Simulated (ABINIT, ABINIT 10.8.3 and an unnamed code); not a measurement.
## Sr2FeH6 (Fm-3m): Bethe-Salpeter spectra with ABINIT

Wanted: excitons and ε₂ of Sr2FeH6 (Fm-3m), with cost.

Program: ABINIT 10.8.3 and the unnamed code. Level of theory: LDA and many-body steps on it, plane waves. Results are calculated unless marked as measured.

This is a report of a sequence of runs, with most program output left out.

## Step 1: Set-up

Symmetry: Fm-3m, No. 225, cubic system. Conventional cell: a = 7.415 Å, b = 7.415 Å, c = 7.415 Å, α = 90.00°, β = 90.00°, γ = 90.00°. Nearest to Sr lie 12 H at 2.63 Å. Fe has 6 H at 1.61 Å nearest. Nearest to H lie 1 Fe at 1.61 Å and 4 H at 2.28 Å and 4 Sr at 2.63 Å. Farther neighbours are not listed.

The cell and positions are those that the Materials Project relaxed with its own functionals (PBE, PBE+U or r2SCAN), kept fixed.

## Step 2: Empty states on the mesh, 2×2×2 mesh, 76 bands

This step: ABINIT 10.8.3; DFT, LDA, plane waves, norm-conserving pseudopotentials.

The sums over transitions need many empty states on a uniform mesh; this step solves for them.

Contents of run.abi:

```
acell 3*1.0 Angstrom
rprim 
  -0.000000000000 3.707652250000 3.707652250000
  3.707652250000 -0.000000000000 3.707652250000
  3.707652250000 3.707652250000 -0.000000000000
ntypat 3
znucl 38 26 1
natom 9
typat 1 1 2 3 3 3 3 3 3
xred 
  0.750000000000 0.750000000000 0.750000000000
  0.250000000000 0.250000000000 0.250000000000
  0.000000000000 0.000000000000 0.000000000000
  0.782457990000 0.782457990000 0.217542010000
  0.217542010000 0.782457990000 0.217542010000
  0.782457990000 0.217542010000 0.217542010000
  0.217542010000 0.217542010000 0.782457990000
  0.782457990000 0.217542010000 0.782457990000
  0.217542010000 0.782457990000 0.782457990000
pp_dirpath "pseudos"
pseudos "Sr.upf, Fe.upf, H.upf"
ecut 39
ngkpt 2 2 2
nshiftk 1
shiftk 0 0 0
kptopt 1
chksymbreak 0
iscf -2
irdden 1
istwfk *1
nband 76
nbdbuf 6
tolwfr 1e-09
nstep 60
prtvol 0
indata_prefix "in"
outdata_prefix "out"
tmpdata_prefix "tmp"
```

Run with:

```
OMP_NUM_THREADS=1 mpirun -n 4 abinit run.abi > log
```

On 4 MPI ranks of Arm Neoverse V2, shared host.

Numbers from this step:

```
gap                                                           : 1.014 eV
k of the valence top                                          : 0, 0, 0
k of the conduction bottom                                    : 0.5, 0.5, 0
least direct gap                                              : 1.079 eV
k points computed                                             : 3
lowest point of the top converged band, above the valence top : 26.20 eV
```

On this mesh the gap is 1.014 eV.

The density comes from a self-consistent run that is not shown.

## Step 3: Screening, 2×2×2 mesh, 70 bands, screening to 98 eV

The RPA dielectric matrix is built and inverted for each q.

This step: RPA screening on LDA, plane waves, norm-conserving pseudopotentials.

run.abi: that of step 2 with these lines changed.

```diff
@@ -27,10 +27,11 @@
 chksymbreak 0
-iscf -2
-irdden 1
 istwfk *1
-nband 76
-nbdbuf 6
-tolwfr 1e-09
-nstep 60
-prtvol 0
+occopt 1
+irdwfk 1
+optdriver 3
+nband 70
+ecuteps 3.6
+inclvkb 2
+awtr 1
+symchi 1
 indata_prefix "in"
```

Hardware: 4 MPI ranks.

Numbers from this step:

| Item | Value |
| --- | --- |
| ε∞ with local fields, on this mesh, along the program's q direction | 4.659 |
| the same without local fields | 5.520 |
| plasma frequency | 23.84 eV |
| plane waves in the screening matrix | 229 |

Local fields lower ε∞ by 16 %. On a Γ-centred mesh this coarse the value itself is usually too large, while a short band sum pulls it down.

## Step 4: Self-energy, 2×2×2 mesh, 70 bands, screening to 98 eV

The self-energy is evaluated for the states that the input lists, and the levels follow from it, in one-shot runs by the linearised quasiparticle equation.

This step: G0W0 on LDA, plane waves, norm-conserving pseudopotentials.

run.abi: that of step 3 with these lines changed.

```diff
@@ -30,8 +30,17 @@
 irdwfk 1
-optdriver 3
+optdriver 4
 nband 70
+gwcalctyp 0
+ecutsigx 39
+symsigma 1
+nkptgw 2
+kptgw 
+  0.0000000000 0.0000000000 0.0000000000
+  0.5000000000 0.5000000000 0.0000000000
+bdgw 
+  19 23
+  20 23
 ecuteps 3.6
-inclvkb 2
-awtr 1
-symchi 1
+irdscr 1
+ppmodel 1
 indata_prefix "in"
```

Hardware: 4 MPI ranks.

This step gave:

- G0W0 gap on the points computed: 2.087 eV
- starting gap on the mesh: 1.014 eV
- k of the valence top: 0, 0, 0
- k of the conduction bottom: 0.5, 0.5, 0
- least direct G0W0 gap on the computed points: 2.134 eV

The gap on the mesh goes from 1.01 eV to 2.09 eV, a correction of +1.07 eV.

The gap opens by 1.073 eV; the next steps shift the empty bands rigidly by 1.073 eV.

## Step 5: Excitons

Light makes an electron and a hole together. The Bethe-Salpeter equation adds their screened attraction and their exchange, in a window of bands around the gap.

This step: Bethe-Salpeter equation on LDA with a scissors shift, plane waves, norm-conserving pseudopotentials.

run.abi: that of step 4 with these lines changed.

```diff
@@ -30,17 +30,17 @@
 irdwfk 1
-optdriver 4
-nband 70
-gwcalctyp 0
-ecutsigx 39
-symsigma 1
-nkptgw 2
-kptgw 
-  0.0000000000 0.0000000000 0.0000000000
-  0.5000000000 0.5000000000 0.0000000000
-bdgw 
-  19 23
-  20 23
+optdriver 99
+bs_calctype 1
+mbpt_sciss 1.073 eV
+bs_loband 14
+nband 29
+bs_exchange_term 1
+bs_coulomb_term 11
+bs_coupling 0
+bs_algorithm 1
+bs_freq_mesh 0 8 0.05 eV
+zcut 0.15 eV
 ecuteps 3.6
+ecutwfn 19.5
+inclvkb 2
 irdscr 1
-ppmodel 1
 indata_prefix "in"
```

Numbers from this step:

```yaml
direct_gap_of_the_transition_levels: 2.152 eV
transitions_in_the_window: 512
first_strong_exciton_over_a_fiftieth_of_the_strongest_listed: 0.9427 eV
lowest_state: 0.9427 eV
binding_of_the_lowest_state_below_the_direct_gap: 1.210 eV
coulomb_term_of_one_mesh_cell: 0.9396 eV
```

The binding is 1.3 times the screened Coulomb term of one mesh cell (0.94 eV), so it is not shown settled.

The lowest state lies at 0.943 eV, 1.210 eV under the direct gap.

Lines within 3 meV are set at the lowest of them, and the highest group, which the list may cut short, is left out. Lines of the exciton spectrum (strongest = 100):

```tsv
position (eV)	lines merged	oscillator strength, relative
0.943	1	4.6
0.999	2	4.3
1.340	2	8.8
1.358	1	0.0
1.796	2	10
1.847	1	1.4
2.159	2	11
2.194	1	0.2
2.334	1	0.0
2.378	2	100
```

The ε₂ has structure finer than the step of the table below, so its rows give means over 0.25 eV, whole bins alone (the curve runs from 0 to 7.95 eV). Peaks (eV: height): BSE 3.700: 5.74, 5.150: 11.8, 6.800: 13.2, 7.600: 8.70; no electron-hole interaction 4.500: 6.19, 5.950: 11.3, 7.700: 12.2; Kohn-Sham, no shift 3.400: 6.16, 4.900: 11.1, 6.600: 12.2, 7.250: 8.73, 7.800: 7.93.

Mean over the three Cartesian directions of q; broadening 0.15 eV; transition window only. Limits: finite bands, cutoff and mesh; no spin polarisation; d states lean on the start; no spin-orbit coupling; coarse k mesh; exciton not shown settled in the k mesh. ε₂ against photon energy; means over each step:

```tsv
photon energy (eV)	BSE	no electron-hole interaction	Kohn-Sham, no shift
0.25	0.00973	0.00604	0.0122
0.50	0.0199	0.0122	0.0250
0.75	0.0309	0.0188	0.0393
1.00	0.0435	0.0260	0.0561
1.25	0.0585	0.0340	0.0774
1.50	0.0773	0.0433	0.106
1.75	0.103	0.0543	0.150
2.00	0.141	0.0680	0.230
2.25	0.207	0.0858	0.427
2.50	0.358	0.110	1.25
2.75	0.954	0.147	1.87
3.00	1.66	0.211	1.34
3.25	1.13	0.354	3.51
3.50	2.55	0.881	4.92
3.75	5.17	1.99	1.85
4.00	2.55	1.31	1.43
4.25	1.35	2.47	2.40
4.50	1.84	5.39	4.59
4.75	3.60	2.48	8.51
5.00	8.16	1.37	8.87
5.25	10.8	2.02	6.19
5.50	8.17	3.84	3.85
5.75	4.31	7.04	2.92
6.00	3.71	9.90	1.92
6.25	2.46	6.70	3.23
6.50	4.00	4.36	9.39
6.75	11.0	3.31	9.42
7.00	8.13	2.01	5.16
7.25	5.07	2.50	7.76
7.50	6.99	7.24	5.03
7.75	5.67	10.9	6.95
```

## Step 6: Triplet (no exchange term)

run.abi: that of step 5 with these lines changed.

```diff
@@ -33,5 +33,5 @@
 mbpt_sciss 1.073 eV
-bs_loband 14
-nband 29
-bs_exchange_term 1
+bs_loband 17
+nband 24
+bs_exchange_term 0
 bs_coulomb_term 11
@@ -39,3 +39,3 @@
 bs_algorithm 1
-bs_freq_mesh 0 8 0.05 eV
+bs_freq_mesh 0 6 0.05 eV
 zcut 0.15 eV
```

The lowest triplet lies at 0.959 eV; without spin-orbit coupling triplets are dark, so no spectrum is read. It stands above the singlet of this mesh, which can only come from a narrower window.

## Step 7: Beyond Tamm-Dancoff

run.abi: that of step 6 with these lines changed.

```diff
@@ -35,5 +35,5 @@
 nband 24
-bs_exchange_term 0
+bs_exchange_term 1
 bs_coulomb_term 11
-bs_coupling 0
+bs_coupling 1
 bs_algorithm 1
```

Numbers from this step:

```yaml
direct_gap_of_the_transition_levels: 2.152 eV
transitions_in_the_window: 120
lowest_state: 0.97 eV
binding_of_the_lowest_state_below_the_direct_gap: 1.182 eV
coulomb_term_of_one_mesh_cell: 0.9396 eV
```

The binding is 1.3 times the screened Coulomb term of one mesh cell (0.94 eV), so it is not shown settled.

The lowest state lies at 0.970 eV, 1.182 eV under the direct gap.

## Step 8: Dielectric constant by perturbation theory

This step: unnamed code; DFT, LDA, linear response to an electric field, plane waves, PAW.

ε∞ sets how strongly the crystal screens. Perturbation theory gives it with local fields and without a sum over empty bands.

Contents of input.yaml:

```yaml
crystal:
  lattice:
    - [0.0, 3.70765225, 3.70765225]
    - [3.70765225, 0.0, 3.70765225]
    - [3.70765225, 3.70765225, 0.0]
  atoms:
    - { symbol: Sr, position: [0.75, 0.75, 0.75] }
    - { symbol: Sr, position: [0.25, 0.25, 0.25] }
    - { symbol: Fe, position: [0.0, 0.0, 0.0] }
    - { symbol: H, position: [0.78245799, 0.78245799, 0.21754201] }
    - { symbol: H, position: [0.21754201, 0.78245799, 0.21754201] }
    - { symbol: H, position: [0.78245799, 0.21754201, 0.21754201] }
    - { symbol: H, position: [0.21754201, 0.21754201, 0.78245799] }
    - { symbol: H, position: [0.78245799, 0.21754201, 0.78245799] }
    - { symbol: H, position: [0.21754201, 0.78245799, 0.78245799] }
kpoints:
  mp_grid: { grid: [6, 6, 6] }
hamiltonian:
  xc: lda
scf:
  occupations: { method: fixed }
dielectric: {}
```

Run with:

```
dft run input.yaml --threads 4 --pin off --max-ram 5529MiB --backend cpu --events-out ev --progress --plain --runs-dir out
```

It took 21 s on 4 threads; peak memory 0.67 GiB.

The field response gives a mean ε∞ of 4.62, which the model screening below takes as its input.

## Step 9: Model screening

This step: ABINIT 10.8.3; Bethe-Salpeter equation on LDA with a scissors shift, plane waves, norm-conserving pseudopotentials.

run.abi: that of step 7 with these lines changed.

```diff
@@ -33,9 +33,9 @@
 mbpt_sciss 1.073 eV
-bs_loband 17
-nband 24
+bs_loband 14
+nband 29
 bs_exchange_term 1
-bs_coulomb_term 11
-bs_coupling 1
-bs_algorithm 1
-bs_freq_mesh 0 6 0.05 eV
+bs_coulomb_term 21
+bs_coupling 0
+bs_algorithm 2
+bs_freq_mesh 0 8 0.05 eV
 zcut 0.15 eV
@@ -44,3 +44,6 @@
 inclvkb 2
-irdscr 1
+mdf_epsinf 4.62
+irdden 1
+bs_haydock_niter 300
+bs_haydock_tol -0.02 0
 indata_prefix "in"
```

Run with:

```
OMP_NUM_THREADS=1 mpirun -n 4 abinit run.abi > log
```

Numbers from this step:

- direct gap of the transition levels: 2.152 eV
- transitions in the window: 512
- Coulomb term of one mesh cell: 0.9469 eV

The ε₂ has structure finer than the step of the table below, so its rows give means over 0.25 eV, whole bins alone (the curve runs from 0 to 7.95 eV). Peaks (eV: height): BSE 3.700: 5.68, 5.200: 12.4, 6.800: 13.6, 7.600: 8.23; no electron-hole interaction 4.500: 6.19, 5.950: 11.3, 7.700: 12.2; Kohn-Sham, no shift 3.400: 6.16, 4.900: 11.1, 6.600: 12.2, 7.250: 8.73, 7.800: 7.93.

Mean over the three Cartesian directions of q; broadening 0.15 eV; transition window only. Limits: finite bands, cutoff and mesh; no spin polarisation; d states lean on the start; no spin-orbit coupling; coarse k mesh; exciton not shown settled in the k mesh. ε₂ against photon energy; means over each step:

```tsv
photon energy (eV)	BSE	no electron-hole interaction	Kohn-Sham, no shift
0.25	0.00959	0.00604	0.0122
0.50	0.0196	0.0122	0.0250
0.75	0.0305	0.0188	0.0393
1.00	0.0428	0.0260	0.0561
1.25	0.0576	0.0340	0.0774
1.50	0.0763	0.0433	0.106
1.75	0.101	0.0543	0.150
2.00	0.137	0.0680	0.230
2.25	0.198	0.0858	0.427
2.50	0.332	0.110	1.25
2.75	0.833	0.147	1.87
3.00	1.67	0.211	1.34
3.25	1.18	0.354	3.51
3.50	2.58	0.881	4.92
3.75	5.05	1.99	1.85
4.00	2.48	1.31	1.43
4.25	1.31	2.47	2.40
4.50	1.80	5.39	4.59
4.75	3.54	2.48	8.51
5.00	8.11	1.37	8.87
5.25	11.2	2.02	6.19
5.50	7.93	3.84	3.85
5.75	4.24	7.04	2.92
6.00	3.63	9.90	1.92
6.25	2.41	6.70	3.23
6.50	3.80	4.36	9.39
6.75	11.0	3.31	9.42
7.00	8.74	2.01	5.16
7.25	5.19	2.50	7.76
7.50	6.90	7.24	5.03
7.75	5.39	10.9	6.95
```

## Step 10: Empty states on the mesh, 4×4×4 mesh, 42 bands

This step: DFT, LDA, plane waves, norm-conserving pseudopotentials.

run.abi: that of step 9 with these lines changed.

```diff
@@ -22,28 +22,15 @@
 ecut 39
-ngkpt 2 2 2
+ngkpt 4 4 4
 nshiftk 1
-shiftk 0 0 0
-kptopt 1
+shiftk 0.11 0.21 0.31
+kptopt 3
 chksymbreak 0
+iscf -2
+irdden 1
 istwfk *1
-occopt 1
-irdwfk 1
-optdriver 99
-bs_calctype 1
-mbpt_sciss 1.073 eV
-bs_loband 14
-nband 29
-bs_exchange_term 1
-bs_coulomb_term 21
-bs_coupling 0
-bs_algorithm 2
-bs_freq_mesh 0 8 0.05 eV
-zcut 0.15 eV
-ecuteps 3.6
-ecutwfn 19.5
-inclvkb 2
-mdf_epsinf 4.62
-irdden 1
-bs_haydock_niter 300
-bs_haydock_tol -0.02 0
+nband 42
+nbdbuf 4
+tolwfr 1e-09
+nstep 60
+prtvol 0
 indata_prefix "in"
```

Numbers from this step:

* gap: 1.041 eV
* k of the valence top: 0.0275, 0.0525, 0.0775
* k of the conduction bottom: -0.4725, -0.4475, 0.0775
* least direct gap: 1.106 eV
* k points computed: 64
* lowest point of the top converged band, above the valence top: 9.368 eV

On this mesh the gap is 1.041 eV.

## Step 11: Denser, shifted k mesh (4×4×4)

This step: Bethe-Salpeter equation on LDA with a scissors shift, plane waves, norm-conserving pseudopotentials.

run.abi: that of step 10 with these lines changed.

```diff
@@ -27,10 +27,23 @@
 chksymbreak 0
-iscf -2
+istwfk *1
+occopt 1
+irdwfk 1
+optdriver 99
+bs_calctype 1
+mbpt_sciss 1.073 eV
+bs_loband 14
+nband 30
+bs_exchange_term 1
+bs_coulomb_term 21
+bs_coupling 0
+bs_algorithm 2
+bs_freq_mesh 0 8 0.05 eV
+zcut 0.15 eV
+ecuteps 3
+ecutwfn 19.5
+inclvkb 2
+mdf_epsinf 4.62
 irdden 1
-istwfk *1
-nband 42
-nbdbuf 4
-tolwfr 1e-09
-nstep 60
-prtvol 0
+bs_haydock_niter 300
+bs_haydock_tol -0.02 0
 indata_prefix "in"
```

Numbers from this step:

* direct gap of the transition levels: 2.179 eV
* transitions in the window: 4608
* Coulomb term of one mesh cell: 0.4735 eV

(Continued in part 2 of 2.)

[Paths, hosts, dates, memory and timing lines, banners, echoed tables and standing remarks are left out of the program output.]

[Logs are printed without paths, hosts, clocks, repeated set-up lines and the standing remarks that a program may print on its own settings, such as how far it seeks lower states.]

[Runs of the session that timed out or met a known fault of the program may be left out.]

[Hosts, paths, dates, database ids (printed as entryN), source tags and the programs' standing remarks are cut or masked in the printed files.]

[G0W0 gaps are taken among the corrected bands and points alone; a level outside them can change the order at an edge.]

[Where the unnamed code stands beside ABINIT at settings called matched, ABINIT's density can come from a denser mesh and the files from another edition; pairs whose starting gaps differed by over 0.03 eV were left out, so agreement reads better than it is.]
